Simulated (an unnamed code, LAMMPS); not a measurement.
# A frame of ionic liquid triethylsulfonium triflate from 300 K (180 atoms): where an added charge goes

Does an extra electron or hole in a frame of ionic liquid triethylsulfonium triflate from 300 K (180 atoms) stay spread out, or do the atoms trap it?

Calculated with the unnamed code; Kohn-Sham DFT, PBE+D4, PAW (set soft_2), plane waves.

### 1. Set-up

The cell holds 180 atoms: 42 C, 12 S, 90 H, 18 O and 18 F. Cell: a = 12.626 Å, b = 12.626 Å, c = 12.626 Å, α = 90.0°, β = 90.0°, γ = 90.0°. 6 triethylsulfonium, 6 triflate placed at random, at 1.33 g/cm³; overlaps pushed apart, then 10 ps at 700 K with MMFF94 bonds, angles, torsions, charges and radii (Halgren, J. Comput. Chem. 17, 490 (1996)) in harmonic and 12-6 forms; charges of ions scaled by 0.8. Snapshot after 30 ps at 300 K and fixed volume.

What the set-up can't give: The network of contacts between molecules at the start is that of the classical potential that made the cell, and needn't be the one that DFT or experiment would give. The Brillouin zone is sampled at Γ only, in a cell whose shortest periodic width is 13 Å. The liquid is relaxed first, so the results are those of a frozen frame at zero temperature.

### 2. Single point at the start

A single point comes first, to see the forces before anything moves.

Contents of input.yaml:

```yaml
crystal:
  lattice:
    - [12.62639, 0.0, 0.0]
    - [0.0, 12.62639, 0.0]
    - [0.0, 0.0, 12.62639]
  atoms:
    - { symbol: C, position: [0.42164, 0.17027, 0.02178] }
    - { symbol: C, position: [0.3327, 0.11968, 0.95899] }
    - { symbol: S, position: [0.30682, 0.20651, 0.84261] }
    - { symbol: C, position: [0.20845, 0.29519, 0.89698] }
    - { symbol: C, position: [0.26147, 0.40056, 0.93029] }
    - { symbol: C, position: [0.2203, 0.11042, 0.7725] }
    - { symbol: C, position: [0.11979, 0.08201, 0.83164] }
    - { symbol: H, position: [0.39132, 0.2424, 0.06452] }
    - { symbol: H, position: [0.44701, 0.11656, 0.07966] }
    - { symbol: H, position: [0.48854, 0.19101, 0.9703] }
    - { symbol: H, position: [0.27168, 0.10569, 0.01697] }
    - { symbol: H, position: [0.36081, 0.0432, 0.92472] }
    - { symbol: H, position: [0.13845, 0.30422, 0.84903] }
    - { symbol: H, position: [0.1832, 0.24728, 0.96368] }
    - { symbol: H, position: [0.29357, 0.44133, 0.85902] }
    - { symbol: H, position: [0.31799, 0.39403, 0.99458] }
    - { symbol: H, position: [0.19767, 0.45152, 0.95639] }
    - { symbol: H, position: [0.2025, 0.14649, 0.69222] }
    - { symbol: H, position: [0.27278, 0.03997, 0.75622] }
    - { symbol: H, position: [0.08079, 0.01394, 0.78691] }
    - { symbol: H, position: [0.07112, 0.15613, 0.8354] }
    - { symbol: H, position: [0.13806, 0.05935, 0.91268] }
    - { symbol: C, position: [0.4341, 0.7974, 0.53475] }
    - { symbol: C, position: [0.45427, 0.74235, 0.42963] }
    - { symbol: S, position: [0.59446, 0.72584, 0.39736] }
    - { symbol: C, position: [0.60917, 0.85308, 0.33215] }
    - { symbol: C, position: [0.72577, 0.88128, 0.31652] }
    - { symbol: C, position: [0.57162, 0.64271, 0.28017] }
    - { symbol: C, position: [0.67018, 0.61149, 0.22198] }
    - { symbol: H, position: [0.44597, 0.7472, 0.59885] }
    - { symbol: H, position: [0.47573, 0.87332, 0.53702] }
    - { symbol: H, position: [0.3475, 0.813, 0.5522] }
    [... 142 atom lines left out ...]
    - { symbol: O, position: [0.7114, 0.37072, 0.19868] }
    - { symbol: O, position: [0.52275, 0.38156, 0.22653] }
    - { symbol: C, position: [0.62266, 0.20456, 0.27888] }
    - { symbol: F, position: [0.58479, 0.1507, 0.19184] }
    - { symbol: F, position: [0.56613, 0.17486, 0.36396] }
    - { symbol: F, position: [0.72127, 0.15828, 0.28952] }
kpoints:
  mp_grid: { grid: [1, 1, 1] }
hamiltonian:
  xc: pbe
  dispersion: d4
scf:
  occupations: { method: fixed }
output:
  forces: true
```

Started as:

```bash
dft run input.yaml --threads 4 --pin off --max-ram 8192MiB --backend cpu --events-out ev --progress --plain --runs-dir out
```

Numbers of over 12 decimals in the logs are rounded to 6 here.

What it wrote:

```text
Engine: dft, x86_64-unknown-linux-gnu
Pseudopotentials: kind: paw
Pseudopotential: C, paw, valence charge 4, recommended cutoff 420 eV (normal), C.paw
Pseudopotential: S, paw, valence charge 6, recommended cutoff 420 eV (normal), S.paw
Pseudopotential: H, paw, valence charge 1, recommended cutoff 420 eV (normal), H.paw
Pseudopotential: O, paw, valence charge 6, recommended cutoff 420 eV (normal), O.paw
Pseudopotential: F, paw, valence charge 7, recommended cutoff 420 eV (normal), F.paw
Functional definition: PBE
  parameter kappa = 0.804
  parameter beta = 0.066725
  exchange = pbe_x(kappa = kappa, mu = beta*pi^2/3)
  correlation = pbe_c(beta = beta)
Crystal: 180 atoms, lattice volume = 2012.971 Å³
Basis set: ecut = 420 eV, 39223 PW (Γ), exchange–correlation on 180×180×180 points (8 copies of the dense FFT grid, shifted against one another)
Bands: 462, of which v1, the nominal top of the filled ones, is band 282 counted from 1 (281 counted from 0)
Symmetry: 1 space group operations
Space group: P1 (ITA 1), of the structure as read, at distance tolerance 1.3e-4 Å
k-points: 1
Non-local potential: C, projectors of the file, l = 0: 2, l = 1: 2, l = 2: 1
Non-local potential: S, projectors of the file, l = 0: 2, l = 1: 2, l = 2: 2
Non-local potential: H, projectors of the file, l = 0: 2, l = 1: 1
Non-local potential: O, projectors of the file, l = 0: 2, l = 1: 2, l = 2: 1
Non-local potential: F, projectors of the file, l = 0: 2, l = 1: 2, l = 2: 1
PAW form: soft (Blöchl's): semilocal exchange-correlation on the pseudo side does not see the compensation charge
PAW one-centre angular grid: C, 110 points (default); XC on 64 Gauss nodes
PAW one-centre angular grid: S, 110 points (default); XC on 64 Gauss nodes
PAW one-centre angular grid: H, 110 points (default); XC on 64 Gauss nodes
PAW one-centre angular grid: O, 110 points (default); XC on 64 Gauss nodes
PAW one-centre angular grid: F, 110 points (default); XC on 64 Gauss nodes
Initial density: superposition of atomic densities (neutral atoms: chi_scale 0, normalization atom), corrected by the library's trained network
Initial wavefunctions: pseudopotential atomic-orbital guess
Functional: x = pbe(κ = 0.804, μ = 0.219515), c = pbe(β = 0.066725)
SCF iter   1: F=—  HF=-47555.462569 eV  |F-HF|=—  |Δ(HF+E_count)|=         —  Δρ=5.48e-3  dr2=1.36e0  ethr=1.77e-3  ⟨swp⟩=5.0  Hψ=1525  notcnv=0  defer=178
preconditioner: auto → Resta (q_TF=auto, 2.207 Å⁻¹)  ε∞=2.6  [insulator: Δε(μ)=3.257 eV  Ē_g=15.024 eV  n_scr=364 (ndim 8)  ℏωp=18.8 eV  f_vac=0.242  ε∞_Penn≈2.6]
SCF iter   2: F=—  HF=-47555.034111 eV  |F-HF|=—  |Δ(HF+E_count)|=   4.28e-1  Δρ=2.74e-3  dr2=3.06e-1  ethr=2.42e-4  ⟨swp⟩=2.0  Hψ=529  notcnv=0  defer=178
SCF iter   3: F=—  HF=-47554.969608 eV  |F-HF|=—  |Δ(HF+E_count)|=   6.45e-2  Δρ=1.64e-3  dr2=8.13e-2  ethr=5.43e-5  ⟨swp⟩=3.0  Hψ=551  notcnv=0  defer=84
automatic band count: iteration 3 solves 368 bands in place of 462: the levels show a gap, and the empty bands left out lie too high to hold charge; the band table lists the bands solved (type scf.n_extra_bands for more)
SCF iter   4: F=—  HF=-47554.948590 eV  |F-HF|=—  |Δ(HF+E_count)|=   2.10e-2  Δρ=7.22e-4  dr2=1.35e-2  ethr=1.44e-5  ⟨swp⟩=2.0  Hψ=642  notcnv=0  defer=84
SCF iter   5: F=—  HF=-47554.945309 eV  |F-HF|=—  |Δ(HF+E_count)|=   3.28e-3  Δρ=3.09e-4  dr2=2.12e-3  ethr=2.39e-6  ⟨swp⟩=2.0  Hψ=552  notcnv=0  defer=84
SCF iter   6: F=—  HF=-47554.945022 eV  |F-HF|=—  |Δ(HF+E_count)|=   2.88e-4  Δρ=1.51e-4  dr2=4.29e-4  ethr=3.76e-7  ⟨swp⟩=3.0  Hψ=555  notcnv=0  defer=84
SCF iter   7: F=—  HF=-47554.944993 eV  |F-HF|=—  |Δ(HF+E_count)|=   2.81e-5  Δρ=4.16e-5  dr2=3.76e-5  ethr=7.60e-8  ⟨swp⟩=3.0  Hψ=555  notcnv=0  defer=80
SCF iter   8: F=—  HF=-47554.944975 eV  |F-HF|=—  |Δ(HF+E_count)|=   1.79e-5  Δρ=1.70e-5  dr2=5.20e-6  ethr=6.66e-9  ⟨swp⟩=2.0  Hψ=632  notcnv=0  defer=80
SCF iter   9: F=—  HF=-47554.944977 eV  |F-HF|=—  |Δ(HF+E_count)|=   1.15e-6  Δρ=8.65e-6  dr2=1.17e-6  ethr=9.23e-10  ⟨swp⟩=2.0  Hψ=569  notcnv=0  defer=80
SCF iter  10: F=—  HF=-47554.944977 eV  |F-HF|=—  |Δ(HF+E_count)|=   1.26e-8  Δρ=2.31e-6  dr2=1.10e-7  ethr=2.08e-10  ⟨swp⟩=2.0  Hψ=568  notcnv=0  defer=80
SCF iter  11: F=-47554.944977 eV  HF=-47554.944977 eV  |F-HF|=6.17e-9  |Δ(HF+E_count)|=   3.25e-8  Δρ=1.12e-6  dr2=2.37e-8  ethr=1.77e-11  ⟨swp⟩=4.0  Hψ=1055  notcnv=0
SCF 1 converged in 11 iterations: F = -47554.944977 eV  dr2 = 2.37e-8
  greatest PAW one-centre occupation: 0.935 electrons in one spin orbital (limit 2), on the F atom at site 145 (counted from 0), in its partial waves of l = 0
SCF converged after 11 iterations
Free energy (F): -47554.944977 eV
Harris-Foulkes:  -47554.944977 eV  (|F-HF|=6.17e-9)
Internal energy: -47554.944977 eV  (E = F + TS)
E sigma→0 (E₀):  -47554.944977 eV
Fermi energy:    0.696810 eV
--- Per-component energies (eV) ---
  E_band       = -4597.630257
  E_kinetic    = 13311.765079
  E_local      = -49828.321537  (includes V_loc(G=0)·N_el)
  E_nonlocal   = 3802.433242
  E_hartree    = 19249.490276
  E_xc         = -6760.948303
  E_vxc        = -8132.282640  (∫ρ·V_xc dr)
  E_paw        = -17888.115145  (= ΣΔE_a)
  E_vpaw       = -2250.162671  (= ΣTr[D̂ρ^β])
  E_aug_tail   = -0.043151  (compensation charges beyond the density's cutoff)
  E_ewald      = -9431.383691
  E_disp       = -9.821746  (pairwise vdW)
  E_smearing   = -0.000000  (= −TS)
  E_closure    = -0.000000  (closes the sum)
  Σ components = -47554.944977   (vs F -47554.944977, Δ=0.00e0)
--- Forces (eV/Å), atoms counted from 1 ---
  atom   1  C     -0.62539742     1.92093589    -0.86971539
  atom   2  C      1.97637839    -0.03916780    -0.35385365
  atom   3  S     -1.15085683    -1.70968713     0.15241431
  atom   4  C      0.96693493     0.45523023     1.27009588
  atom   5  C     -0.84501333    -0.24819505    -1.20600127
  atom   6  C      0.51766693    -0.17132237    -1.63276841
  atom   7  C     -0.23436060     0.41932871    -0.68072125
  atom   8  H      0.49794621    -0.57359029    -0.40269656
  atom   9  H      0.59529927    -1.14982555     1.15773673
  atom  10  H      0.10612741    -0.02478442     0.23347558
  atom  11  H     -1.25075356     0.03453426    -0.37092836
  atom  12  H     -0.21415401     0.38331849     0.05434010
  atom  13  H      0.06024688     0.26626379    -0.98739491
  atom  14  H     -0.22940996     0.19570566     0.58768502
[...]
atom 179  F     -0.29096095    -0.26250662     0.37657609
  atom 180  F     -0.00122080     0.82776171     0.50212565
  max |Σ_I F_I| component: 8.58e-5 eV/Å
```

It took 14 s on 4 threads of Intel Xeon Platinum 8488C (Sapphire Rapids), shared host; peak memory 2.7 GiB; 54 s of CPU time.

The r.m.s. force at the start is 0.87 eV/Å.

### 3. Relaxation

With the cell held, the atoms are moved downhill towards a nearby minimum.

Contents of input.yaml:

```yaml
crystal:
  lattice:
    - [12.62639, 0.0, 0.0]
    - [0.0, 12.62639, 0.0]
    - [0.0, 0.0, 12.62639]
  atoms:
    [... the 180 atom lines of step 2 ...]
kpoints:
  mp_grid: { grid: [1, 1, 1] }
hamiltonian:
  xc: pbe
  dispersion: d4
scf:
  occupations: { method: fixed }
output:
  forces: true
relax:
  f_tol: 0.06
  max_steps: 150
```

What it wrote:

```text
[...]
Crystal: 180 atoms, lattice volume = 2012.971 Å³
Basis set: ecut = 420 eV, 39223 PW (Γ), exchange–correlation on 180×180×180 points (8 copies of the dense FFT grid, shifted against one another)
Bands: 462, of which v1, the nominal top of the filled ones, is band 282 counted from 1 (281 counted from 0)
Symmetry: 1 space group operations
[...]
k-points: 1
[...]
SCF iter   1: F=—  HF=-47555.462569 eV  |F-HF|=—  |Δ(HF+E_count)|=         —  Δρ=5.48e-3  dr2=1.36e0  ethr=1.77e-3  ⟨swp⟩=5.0  Hψ=1525  notcnv=0  defer=178
[...]
SCF iter   7: F=-47554.944968 eV  HF=-47554.944967 eV  |F-HF|=5.56e-7  |Δ(HF+E_count)|=   3.64e-5  Δρ=4.15e-5  dr2=3.76e-5  ethr=1.60e-8  ⟨swp⟩=3.0  Hψ=1240  notcnv=0
SCF 1 converged in 7 iterations: F = -47554.944968 eV  dr2 = 3.76e-5
[...]
relax step   1: F+E_penalty+E_count = -47554.94496762 eV  Δ(F+E_penalty+E_count) = +0.000e0 eV  max|allowed force component| = 3.190e0 eV/Å  Δτ_max = 0.0000 Å  (7 SCF iters, dr2 threshold 9.00e-5 eV, accepted)
[... from here on, the SCF cycles and remarks between the steps are left out ...]
relax step   2: F+E_penalty+E_count = -47561.25370629 eV  Δ(F+E_penalty+E_count) = -6.309e0 eV  max|allowed force component| = 1.639e0 eV/Å  Δτ_max = 0.1983 Å  (7 SCF iters, dr2 threshold 1.00e-4 eV, accepted)
relax step   3: F+E_penalty+E_count = -47562.69930947 eV  Δ(F+E_penalty+E_count) = -1.446e0 eV  max|allowed force component| = 9.503e-1 eV/Å  Δτ_max = 0.1904 Å  (7 SCF iters, dr2 threshold 1.00e-4 eV, accepted)
relax step   4: F+E_penalty+E_count = -47563.16026677 eV  Δ(F+E_penalty+E_count) = -4.610e-1 eV  max|allowed force component| = 7.046e-1 eV/Å  Δτ_max = 0.1940 Å  (7 SCF iters, dr2 threshold 1.00e-4 eV, accepted)
relax step   5: F+E_penalty+E_count = -47563.42153716 eV  Δ(F+E_penalty+E_count) = -2.613e-1 eV  max|allowed force component| = 4.581e-1 eV/Å  Δτ_max = 0.1954 Å  (7 SCF iters, dr2 threshold 1.00e-4 eV, accepted)
relax step   6: F+E_penalty+E_count = -47563.62520061 eV  Δ(F+E_penalty+E_count) = -2.037e-1 eV  max|allowed force component| = 1.842e-1 eV/Å  Δτ_max = 0.1961 Å  (7 SCF iters, dr2 threshold 8.87e-5 eV, accepted)
relax step   7: F+E_penalty+E_count = -47563.78605740 eV  Δ(F+E_penalty+E_count) = -1.609e-1 eV  max|allowed force component| = 2.023e-1 eV/Å  Δτ_max = 0.1926 Å  (8 SCF iters, dr2 threshold 5.48e-6 eV, accepted)
relax step   8: F+E_penalty+E_count = -47563.90985209 eV  Δ(F+E_penalty+E_count) = -1.238e-1 eV  max|allowed force component| = 2.189e-1 eV/Å  Δτ_max = 0.1951 Å  (8 SCF iters, dr2 threshold 6.62e-6 eV, accepted)
relax step   9: F+E_penalty+E_count = -47564.01686363 eV  Δ(F+E_penalty+E_count) = -1.070e-1 eV  max|allowed force component| = 2.360e-1 eV/Å  Δτ_max = 0.1987 Å  (7 SCF iters, dr2 threshold 4.79e-5 eV, accepted)
relax step  10: F+E_penalty+E_count = -47564.11510871 eV  Δ(F+E_penalty+E_count) = -9.825e-2 eV  max|allowed force component| = 2.806e-1 eV/Å  Δτ_max = 0.1986 Å  (7 SCF iters, dr2 threshold 5.57e-5 eV, accepted)
relax step  11: F+E_penalty+E_count = -47564.20376769 eV  Δ(F+E_penalty+E_count) = -8.866e-2 eV  max|allowed force component| = 3.188e-1 eV/Å  Δτ_max = 0.1979 Å  (7 SCF iters, dr2 threshold 7.87e-5 eV, accepted)
relax step  12: F+E_penalty+E_count = -47564.28778564 eV  Δ(F+E_penalty+E_count) = -8.402e-2 eV  max|allowed force component| = 3.422e-1 eV/Å  Δτ_max = 0.1950 Å  (7 SCF iters, dr2 threshold 1.00e-4 eV, accepted)
relax step  13: F+E_penalty+E_count = -47564.36613806 eV  Δ(F+E_penalty+E_count) = -7.835e-2 eV  max|allowed force component| = 3.962e-1 eV/Å  Δτ_max = 0.1950 Å  (7 SCF iters, dr2 threshold 1.00e-4 eV, accepted)
relax step  14: F+E_penalty+E_count = -47564.44007055 eV  Δ(F+E_penalty+E_count) = -7.393e-2 eV  max|allowed force component| = 4.120e-1 eV/Å  Δτ_max = 0.1950 Å  (7 SCF iters, dr2 threshold 1.00e-4 eV, accepted)
relax step  15: F+E_penalty+E_count = -47564.50598329 eV  Δ(F+E_penalty+E_count) = -6.591e-2 eV  max|allowed force component| = 4.300e-1 eV/Å  Δτ_max = 0.1951 Å  (7 SCF iters, dr2 threshold 1.00e-4 eV, accepted)
relax step  16: F+E_penalty+E_count = -47564.56156956 eV  Δ(F+E_penalty+E_count) = -5.559e-2 eV  max|allowed force component| = 5.021e-1 eV/Å  Δτ_max = 0.1951 Å  (7 SCF iters, dr2 threshold 1.00e-4 eV, accepted)
relax step  17: F+E_penalty+E_count = -47564.58918041 eV  Δ(F+E_penalty+E_count) = -2.761e-2 eV  max|allowed force component| = 6.751e-1 eV/Å  Δτ_max = 0.1996 Å  (7 SCF iters, dr2 threshold 1.00e-4 eV, accepted)
relax step  18: F+E_penalty+E_count = -47564.63100357 eV  Δ(F+E_penalty+E_count) = -4.182e-2 eV  max|allowed force component| = 5.804e-1 eV/Å  Δτ_max = 0.1034 Å  (6 SCF iters, dr2 threshold 1.00e-4 eV, accepted)
relax step  19: F+E_penalty+E_count = -47564.69140094 eV  Δ(F+E_penalty+E_count) = -6.040e-2 eV  max|allowed force component| = 4.244e-1 eV/Å  Δτ_max = 0.1593 Å  (7 SCF iters, dr2 threshold 1.00e-4 eV, accepted)
relax step  20: F+E_penalty+E_count = -47564.72726641 eV  Δ(F+E_penalty+E_count) = -3.587e-2 eV  max|allowed force component| = 3.860e-1 eV/Å  Δτ_max = 0.1943 Å  (7 SCF iters, dr2 threshold 9.63e-5 eV, accepted)
relax step  21: F+E_penalty+E_count = -47564.75526525 eV  Δ(F+E_penalty+E_count) = -2.800e-2 eV  max|allowed force component| = 3.295e-1 eV/Å  Δτ_max = 0.0921 Å  (6 SCF iters, dr2 threshold 7.97e-5 eV, accepted)
relax step  22: F+E_penalty+E_count = -47564.79131271 eV  Δ(F+E_penalty+E_count) = -3.605e-2 eV  max|allowed force component| = 2.580e-1 eV/Å  Δτ_max = 0.1252 Å  (7 SCF iters, dr2 threshold 7.91e-5 eV, accepted)
relax step  23: F+E_penalty+E_count = -47564.81440961 eV  Δ(F+E_penalty+E_count) = -2.310e-2 eV  max|allowed force component| = 1.942e-1 eV/Å  Δτ_max = 0.1265 Å  (7 SCF iters, dr2 threshold 4.08e-5 eV, accepted)
relax step  24: F+E_penalty+E_count = -47564.82743765 eV  Δ(F+E_penalty+E_count) = -1.303e-2 eV  max|allowed force component| = 2.360e-1 eV/Å  Δτ_max = 0.1166 Å  (7 SCF iters, dr2 threshold 2.14e-5 eV, accepted)
[...]
relax step  28: F+E_penalty+E_count = -47564.87775696 eV  Δ(F+E_penalty+E_count) = -9.380e-3 eV  max|allowed force component| = 2.057e-1 eV/Å  Δτ_max = 0.0897 Å  (6 SCF iters, dr2 threshold 5.98e-5 eV, accepted)
relax step  29: F+E_penalty+E_count = -47564.89287296 eV  Δ(F+E_penalty+E_count) = -1.512e-2 eV  max|allowed force component| = 1.308e-1 eV/Å  Δτ_max = 0.1381 Å  (7 SCF iters, dr2 threshold 2.99e-5 eV, accepted)
relax step  30: F+E_penalty+E_count = -47564.90500429 eV  Δ(F+E_penalty+E_count) = -1.213e-2 eV  max|allowed force component| = 1.073e-1 eV/Å  Δτ_max = 0.1967 Å  (8 SCF iters, dr2 threshold 6.92e-6 eV, accepted)
relax step  31: F+E_penalty+E_count = -47564.90984560 eV  Δ(F+E_penalty+E_count) = -4.841e-3 eV  max|allowed force component| = 1.218e-1 eV/Å  Δτ_max = 0.1645 Å  (8 SCF iters, dr2 threshold 4.66e-6 eV, accepted)
relax step  32: F+E_penalty+E_count = -47564.91622310 eV  Δ(F+E_penalty+E_count) = -6.378e-3 eV  max|allowed force component| = 9.264e-2 eV/Å  Δτ_max = 0.0542 Å  (7 SCF iters, dr2 threshold 9.98e-6 eV, accepted)
relax step  33: F+E_penalty+E_count = -47564.92277549 eV  Δ(F+E_penalty+E_count) = -6.552e-3 eV  max|allowed force component| = 7.664e-2 eV/Å  Δτ_max = 0.1119 Å  (7 SCF iters, dr2 threshold 4.97e-6 eV, accepted)
relax step  34: F+E_penalty+E_count = -47564.92806327 eV  Δ(F+E_penalty+E_count) = -5.288e-3 eV  max|allowed force component| = 7.323e-2 eV/Å  Δτ_max = 0.1944 Å  (10 SCF iters, accepted)
relax step  35: F+E_penalty+E_count = -47564.93122067 eV  Δ(F+E_penalty+E_count) = -3.157e-3 eV  max|allowed force component| = 8.795e-2 eV/Å  Δτ_max = 0.1110 Å  (7 SCF iters, dr2 threshold 3.67e-6 eV, accepted)
relax step  36: F+E_penalty+E_count = -47564.93384243 eV  Δ(F+E_penalty+E_count) = -2.622e-3 eV  max|allowed force component| = 7.199e-2 eV/Å  Δτ_max = 0.0787 Å  (7 SCF iters, dr2 threshold 7.06e-6 eV, accepted)
relax step  37: F+E_penalty+E_count = -47564.93599187 eV  Δ(F+E_penalty+E_count) = -2.149e-3 eV  max|allowed force component| = 3.910e-2 eV/Å  Δτ_max = 0.0683 Å  (9 SCF iters, accepted)
SCF converged after 9 iterations
Free energy (F): -47564.935992 eV
[...]
Internal energy: -47564.935992 eV  (E = F + TS)
E sigma→0 (E₀):  -47564.935992 eV
Fermi energy:    -0.083992 eV
[...]
Σ components = -47564.935992   (vs F -47564.935992, Δ=0.00e0)
--- Forces (eV/Å), atoms counted from 1 ---
  atom   1  C     -0.00799883    -0.01219434    -0.01236462
  atom   2  C      0.00467753    -0.00146182     0.00591199
  atom   3  S      0.01622846     0.00444475     0.00977124
  atom   4  C     -0.01777044     0.01999271    -0.00050540
[...]
atom 180  F     -0.01428033     0.01680528    -0.00268305
  max |Σ_I F_I| component: 7.29e-5 eV/Å
--- Relaxed structure (37 steps of the walk, 37 accepted, 0 SCFs on fresh bases) ---
  F+E_penalty+E_count = -47564.93599187 eV   max|allowed force component| = 3.910e-2 eV/Å
  atoms:
    - { symbol: C, position: [0.405158, 0.235151, 0.065337] }
    - { symbol: C, position: [0.351752, 0.155778, 0.992382] }
    - { symbol: S, position: [0.320686, 0.212150, 0.863343] }
    - { symbol: C, position: [0.218793, 0.310942, 0.890689] }
[...]
- { symbol: F, position: [0.679176, 0.231782, 0.347664] }
```

Wall time 7.2 min (4 threads); peak memory 2.6 GiB.

The relaxation converged after 37 steps, 9.99 eV below its start, with a largest force component of 0.039 eV/Å.

(Continued in part 2 of 4.)

[Logs are printed without paths, hosts, clocks, repeated set-up lines and the standing remarks that a program may print on its own settings, such as how far it seeks lower states.]

[Hosts, paths, dates, database ids (printed as entryN), source tags and the programs' standing remarks are cut or masked in the printed files.]

[The MMFF94 radii named for the starting cell were scaled by 0.96; in molecules described by MMFF94, hydrogen bound to N, O or S took a small fixed 12-6 site in their place.]
